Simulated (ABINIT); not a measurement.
## RbBH4 (F-43m): a self-consistent loop beyond G0W0, cycle by cycle

Wanted: G0W0 and self-consistent gaps of RbBH4 (F-43m), with the cost of the cycles.

Calculated with ABINIT 10.8.3; PBEsol and many-body steps on it, plane waves.

Report form: the programs' logs are mostly left out.

### 1. The starting structure

The structure is cubic, space group F-43m (No. 216). The conventional cell has a = 6.906 Å, b = 6.906 Å, c = 6.906 Å, α = 90.00°, β = 90.00°, γ = 90.00°. Rb has 12 H at 2.92 Å and 6 B at 3.45 Å nearest. Nearest to B lie 4 H at 1.23 Å and 6 Rb at 3.45 Å. Nearest to H lie 1 B at 1.23 Å and 6 H at 2.00 to 2.88 Å and 3 Rb at 2.92 Å. Farther neighbours are not listed.

The cell and positions are those that the Materials Project relaxed with its own functionals (PBE, PBE+U or r2SCAN), kept fixed.

### 2. Empty states on the mesh, 2×2×2 mesh, 45 bands

This step: ABINIT 10.8.3; DFT, PBEsol, plane waves, norm-conserving pseudopotentials.

The sums over transitions need many empty states on a uniform mesh; this step solves for them.

Input file run.abi:

```
acell 3*1.0 Angstrom
rprim 
  -0.000000000000 3.453240220000 3.453240220000
  3.453240220000 -0.000000000000 3.453240220000
  3.453240220000 3.453240220000 -0.000000000000
ntypat 3
znucl 37 5 1
natom 6
typat 1 2 3 3 3 3
xred 
  0.000000000000 0.000000000000 0.000000000000
  0.500000000000 0.500000000000 0.500000000000
  0.602415200000 0.602415200000 0.602415200000
  0.192754400000 0.602415200000 0.602415200000
  0.602415200000 0.602415200000 0.192754400000
  0.602415200000 0.192754400000 0.602415200000
pp_dirpath "pseudos"
pseudos "Rb.upf, B.upf, H.upf"
ecut 34
ngkpt 2 2 2
nshiftk 1
shiftk 0 0 0
kptopt 1
chksymbreak 0
iscf -2
irdden 1
istwfk *1
nband 45
nbdbuf 4
tolwfr 1e-09
nstep 60
prtvol 0
indata_prefix "in"
outdata_prefix "out"
tmpdata_prefix "tmp"
```

On the command line:

```bash
OMP_NUM_THREADS=1 mpirun -n 4 abinit run.abi > log
```

The job ended after 13 s (4 MPI ranks of Arm Neoverse N1, shared host; peak memory 0.31 GiB; 51 s of CPU time).

This step gave:

* gap: 5.909 eV
* k of the valence top: 0, 0, 0
* k of the conduction bottom: 0.5, 0.5, 0
* least direct gap: 6.018 eV
* k points computed: 3
* lowest point of the top converged band, above the valence top: 30.17 eV

On this mesh the gap is 5.909 eV.

The density comes from a self-consistent run that is not shown.

### 3. Screening, 2×2×2 mesh, 41 bands, screening to 87.1 eV

The RPA dielectric matrix is built and inverted for each q.

This step: RPA screening on PBEsol, plane waves, norm-conserving pseudopotentials.

Changes to run.abi since step 2:

```diff
@@ -24,10 +24,11 @@
 chksymbreak 0
-iscf -2
-irdden 1
 istwfk *1
-nband 45
-nbdbuf 4
-tolwfr 1e-09
-nstep 60
-prtvol 0
+occopt 1
+irdwfk 1
+optdriver 3
+nband 41
+ecuteps 3.2
+inclvkb 2
+awtr 1
+symchi 1
 indata_prefix "in"
```

Wall time 5.3 s (4 MPI ranks); peak memory 0.2 GiB; 21 s of CPU time.

This step gave:

```yaml
eps_infinity_with_local_fields_on_this_mesh_along_the_program_s_q_direction: 2.327
the_same_without_local_fields: 2.675
plasma_frequency: 16.37 eV
plane_waves_in_the_screening_matrix: 169
```

Local fields lower ε∞ by 13 %. On a Γ-centred mesh this coarse the value itself is usually too large, while a short band sum pulls it down.

### 4. G0W0

The self-energy is evaluated for the states that the input lists, and the levels follow from it, in one-shot runs by the linearised quasiparticle equation.

This step: G0W0 on PBEsol, plane waves, norm-conserving pseudopotentials.

Changes to run.abi since step 3:

```diff
@@ -27,8 +27,17 @@
 irdwfk 1
-optdriver 3
+optdriver 4
 nband 41
+gwcalctyp 0
+ecutsigx 34
+symsigma 1
+nkptgw 2
+kptgw 
+  0.0000000000 0.0000000000 0.0000000000
+  0.5000000000 0.5000000000 0.0000000000
+bdgw 
+  6 12
+  7 10
 ecuteps 3.2
-inclvkb 2
-awtr 1
-symchi 1
+irdscr 1
+ppmodel 1
 indata_prefix "in"
```

Wall time 5.7 s (4 MPI ranks); peak memory 0.21 GiB; 22 s of CPU time.

This step gave:

```yaml
g0w0_gap_on_the_points_computed: 8.577 eV
starting_gap_on_the_mesh: 5.909 eV
k_of_the_valence_top: 0, 0, 0
k_of_the_conduction_bottom: 0.5, 0.5, 0
z_at_the_valence_top: 0.825
z_at_the_conduction_bottom: 0.878
least_direct_g0w0_gap_on_the_computed_points: 8.691 eV
```

The gap on the mesh goes from 5.91 eV to 8.58 eV, a correction of +2.67 eV.

### 5. QSGW, cycle 1

This step: QSGW on PBEsol, plane waves, norm-conserving pseudopotentials.

Changes to run.abi since step 4:

```diff
@@ -29,12 +29,14 @@
 nband 41
-gwcalctyp 0
+gwcalctyp 28
 ecutsigx 34
-symsigma 1
-nkptgw 2
+symsigma 0
+nkptgw 3
 kptgw 
   0.0000000000 0.0000000000 0.0000000000
+  0.5000000000 0.0000000000 0.0000000000
   0.5000000000 0.5000000000 0.0000000000
 bdgw 
-  6 12
-  7 10
+  1 15
+  1 15
+  1 15
 ecuteps 3.2
```

The job ended after 12 s (4 MPI ranks; peak memory 0.92 GiB).

Numbers from this step:

```yaml
quasiparticle_gap_on_the_points_computed: 8.984 eV
gap_of_the_density_functional_on_the_mesh: 5.909 eV
k_of_the_valence_top: 0, 0, 0
k_of_the_conduction_bottom: 0.5, 0.5, 0
z_at_the_valence_top: 1
z_at_the_conduction_bottom: 1
least_direct_quasiparticle_gap_on_the_computed_points: 9.096 eV
```

Against G0W0 in ABINIT (2×2×2 mesh, 41 bands, screening to 87.1 eV, Godby-Needs plasmon pole), the gap moves by +0.407 eV.

### 6. Screening, 2×2×2 mesh, 41 bands, screening to 87.1 eV

This step: RPA screening on PBEsol, plane waves, norm-conserving pseudopotentials.

Changes to run.abi since step 5:

```diff
@@ -27,19 +27,13 @@
 irdwfk 1
-optdriver 4
+optdriver 3
 nband 41
+ecuteps 3.2
+inclvkb 2
+awtr 1
+symchi 1
 gwcalctyp 28
-ecutsigx 34
-symsigma 0
-nkptgw 3
-kptgw 
-  0.0000000000 0.0000000000 0.0000000000
-  0.5000000000 0.0000000000 0.0000000000
-  0.5000000000 0.5000000000 0.0000000000
-bdgw 
-  1 15
-  1 15
-  1 15
-ecuteps 3.2
-irdscr 1
-ppmodel 1
+mbpt_sciss 3.096 eV
+nqptdm 1
+qptdm 
+  0 0 0
 indata_prefix "in"
```

Wall time 4.9 s (4 MPI ranks); peak memory 0.21 GiB; 19 s of CPU time.

This step gave:

```yaml
eps_infinity_with_local_fields_on_this_mesh_along_the_program_s_q_direction: 2.035
the_same_without_local_fields: 2.270
plasma_frequency: 16.37 eV
plane_waves_in_the_screening_matrix: 169
```

This screening uses the functional's bands under a rigid shift, the mean opening of the cycle before.

### 7. Screening, 2×2×2 mesh, 41 bands, screening to 87.1 eV

This step: RPA screening on PBEsol from quasiparticle energies and orbitals, plane waves, norm-conserving pseudopotentials.

Changes to run.abi since step 6:

```diff
@@ -33,7 +33,8 @@
 symchi 1
+irdqps 1
 gwcalctyp 28
-mbpt_sciss 3.096 eV
-nqptdm 1
+nqptdm 2
 qptdm 
-  0 0 0
+  0.5000000000 0.0000000000 0.0000000000
+  0.5000000000 0.5000000000 0.0000000000
 indata_prefix "in"
```

Input file mrgscr.stdin:

```
2
merged
q0_SCR
out_SCR
1
```

On the command line:

```bash
OMP_NUM_THREADS=1 mpirun -n 4 abinit run.abi > log; mrgscr < mrgscr.stdin
```

Run time: 4.4 s. Hardware: 4 MPI ranks; peak memory 0.21 GiB.

This step gave:

- plasma frequency: 16.37 eV
- plane waves in the screening matrix: 169

This screening reads the quasiparticle levels of the cycle before.

### 8. QSGW, cycle 2

The corrected levels of the last cycle go back in.

This step: QSGW on PBEsol, plane waves, norm-conserving pseudopotentials.

Changes to run.abi since step 7:

```diff
@@ -27,14 +27,20 @@
 irdwfk 1
-optdriver 3
+optdriver 4
 nband 41
-ecuteps 3.2
-inclvkb 2
-awtr 1
-symchi 1
-irdqps 1
 gwcalctyp 28
-nqptdm 2
-qptdm 
+ecutsigx 34
+symsigma 0
+nkptgw 3
+kptgw 
+  0.0000000000 0.0000000000 0.0000000000
   0.5000000000 0.0000000000 0.0000000000
   0.5000000000 0.5000000000 0.0000000000
+bdgw 
+  1 15
+  1 15
+  1 15
+ecuteps 3.2
+irdscr 1
+ppmodel 1
+irdqps 1
 indata_prefix "in"
```

On the command line:

```bash
OMP_NUM_THREADS=1 mpirun -n 4 abinit run.abi > log
```

It took 12 s on 4 MPI ranks; peak memory 0.92 GiB.

This step gave:

| Quantity | Value |
| --- | --- |
| quasiparticle gap on the points computed | 9.501 eV |
| gap of the density functional on the mesh | 5.909 eV |
| k of the valence top | 0, 0, 0 |
| k of the conduction bottom | 0.5, 0.5, 0 |
| least direct quasiparticle gap on the computed points | 9.603 eV |

Against the cycle before, the gap moves by +0.517 eV.

### 9. Screening, 2×2×2 mesh, 41 bands, screening to 87.1 eV

This step: RPA screening on PBEsol, plane waves, norm-conserving pseudopotentials.

Changes to run.abi since step 8:

```diff
@@ -27,20 +27,13 @@
 irdwfk 1
-optdriver 4
+optdriver 3
 nband 41
+ecuteps 3.2
+inclvkb 2
+awtr 1
+symchi 1
 gwcalctyp 28
-ecutsigx 34
-symsigma 0
-nkptgw 3
-kptgw 
-  0.0000000000 0.0000000000 0.0000000000
-  0.5000000000 0.0000000000 0.0000000000
-  0.5000000000 0.5000000000 0.0000000000
-bdgw 
-  1 15
-  1 15
-  1 15
-ecuteps 3.2
-irdscr 1
-ppmodel 1
-irdqps 1
+mbpt_sciss 3.594 eV
+nqptdm 1
+qptdm 
+  0 0 0
 indata_prefix "in"
```

Elapsed: 4.9 s, on 4 MPI ranks; peak memory 0.21 GiB.

This step gave:

| Quantity | Value |
| --- | --- |
| ε∞ with local fields, on this mesh, along the program's q direction | 2.001 |
| the same without local fields | 2.224 |
| plasma frequency | 16.37 eV |
| plane waves in the screening matrix | 169 |

This screening uses the functional's bands under a rigid shift, the mean opening of the cycle before.

### 10. Screening, 2×2×2 mesh, 41 bands, screening to 87.1 eV

This step: RPA screening on PBEsol from quasiparticle energies and orbitals, plane waves, norm-conserving pseudopotentials.

Changes to run.abi since step 9:

```diff
@@ -33,7 +33,8 @@
 symchi 1
+irdqps 1
 gwcalctyp 28
-mbpt_sciss 3.594 eV
-nqptdm 1
+nqptdm 2
 qptdm 
-  0 0 0
+  0.5000000000 0.0000000000 0.0000000000
+  0.5000000000 0.5000000000 0.0000000000
 indata_prefix "in"
```

mrgscr.stdin is that of step 7.

On the command line:

```bash
OMP_NUM_THREADS=1 mpirun -n 4 abinit run.abi > log; mrgscr < mrgscr.stdin
```

The job ended after 4.4 s (4 MPI ranks; peak memory 0.21 GiB).

Numbers from this step:

- plasma frequency: 16.37 eV
- plane waves in the screening matrix: 169

This screening reads the quasiparticle levels of the cycle before.

### 11. QSGW, cycle 3

This step: QSGW on PBEsol, plane waves, norm-conserving pseudopotentials.

Changes to run.abi since step 10:

```diff
@@ -27,14 +27,20 @@
 irdwfk 1
-optdriver 3
+optdriver 4
 nband 41
-ecuteps 3.2
-inclvkb 2
-awtr 1
-symchi 1
-irdqps 1
 gwcalctyp 28
-nqptdm 2
-qptdm 
+ecutsigx 34
+symsigma 0
+nkptgw 3
+kptgw 
+  0.0000000000 0.0000000000 0.0000000000
   0.5000000000 0.0000000000 0.0000000000
   0.5000000000 0.5000000000 0.0000000000
+bdgw 
+  1 15
+  1 15
+  1 15
+ecuteps 3.2
+irdscr 1
+ppmodel 1
+irdqps 1
 indata_prefix "in"
```

On the command line:

```bash
OMP_NUM_THREADS=1 mpirun -n 4 abinit run.abi > log
```

Wall time 12 s (4 MPI ranks); peak memory 0.92 GiB; 48 s of CPU time.

Numbers from this step:

| Property | Result |
| --- | --- |
| quasiparticle gap on the points computed | 9.502 eV |
| gap of the density functional on the mesh | 5.909 eV |
| k of the valence top | 0, 0, 0 |
| k of the conduction bottom | 0.5, 0.5, 0 |
| least direct quasiparticle gap on the computed points | 9.607 eV |

Against the cycle before, the gap moves by +0.001 eV.

### 12. The runs together

Times are wall times on 4 MPI ranks of Arm Neoverse N1, shared host, good to a factor of about two. A run's time includes the screening step that it read.

```csv
run,mesh,bands,screening cutoff (eV),DFT gap (eV),gap on the mesh (eV),direct (eV),ε∞ used,time
G0W0,2×2×2,41,87.1,5.909,8.577,8.691,2.33,11 s
"QSGW, cycle 1",2×2×2,41,87.1,5.909,8.984,9.096,2.33,17 s
"QSGW, cycle 2",2×2×2,41,87.1,5.909,9.501,9.603,2.04,21 s
"QSGW, cycle 3",2×2×2,41,87.1,5.909,9.502,9.607,2.00,21 s
```

### 13. Summary of results

```
G0W0          : 8.577 eV
QSGW, cycle 1 : 8.984 eV
QSGW, cycle 2 : 9.501 eV
QSGW, cycle 3 : 9.502 eV
known limits  : not at the basis limit; no spin-orbit coupling; coarse k mesh
```

In words: Only the bands that the input lists are updated; the others, empty or deep, keep the functional's energies or take a rigid shift. QSGW ends at 9.50 eV, +0.92 eV from G0W0, after 3 cycles that took 55 s beside the first screening; the last moved the gap by 0.001 eV. Bands and cutoff are finite, so the gap is not at the basis limit. The miss can reach some tenths of an eV and take either sign; the mesh is an error of its own. In the G0W0 runs levels were corrected at 2 k points alone, so a gap called «on the mesh» is the least over those, and an edge elsewhere would be missed. The 2×2×2 mesh is coarse for this cell, which bears on the long-range parts of exchange and screening. In the updated screening the q = 0 part is built from Kohn-Sham bands under a rigid shift, the other q from the quasiparticle levels. The many-body steps are scalar-relativistic: spin-orbit coupling is not in them.

[Paths, hosts, dates, memory and timing lines, banners, echoed tables and standing remarks are left out of the program output.]

[Logs are printed without paths, hosts, clocks, repeated set-up lines and the standing remarks that a program may print on its own settings, such as how far it seeks lower states.]

[Runs of the session that timed out or met a known fault of the program may be left out.]

[Hosts, paths, dates, database ids (printed as entryN), source tags and the programs' standing remarks are cut or masked in the printed files.]

[G0W0 gaps are taken among the corrected bands and points alone; a level outside them can change the order at an edge.]

[Where the unnamed code stands beside ABINIT at settings called matched, ABINIT's density can come from a denser mesh and the files from another edition; pairs whose starting gaps differed by over 0.03 eV were left out, so agreement reads better than it is.]
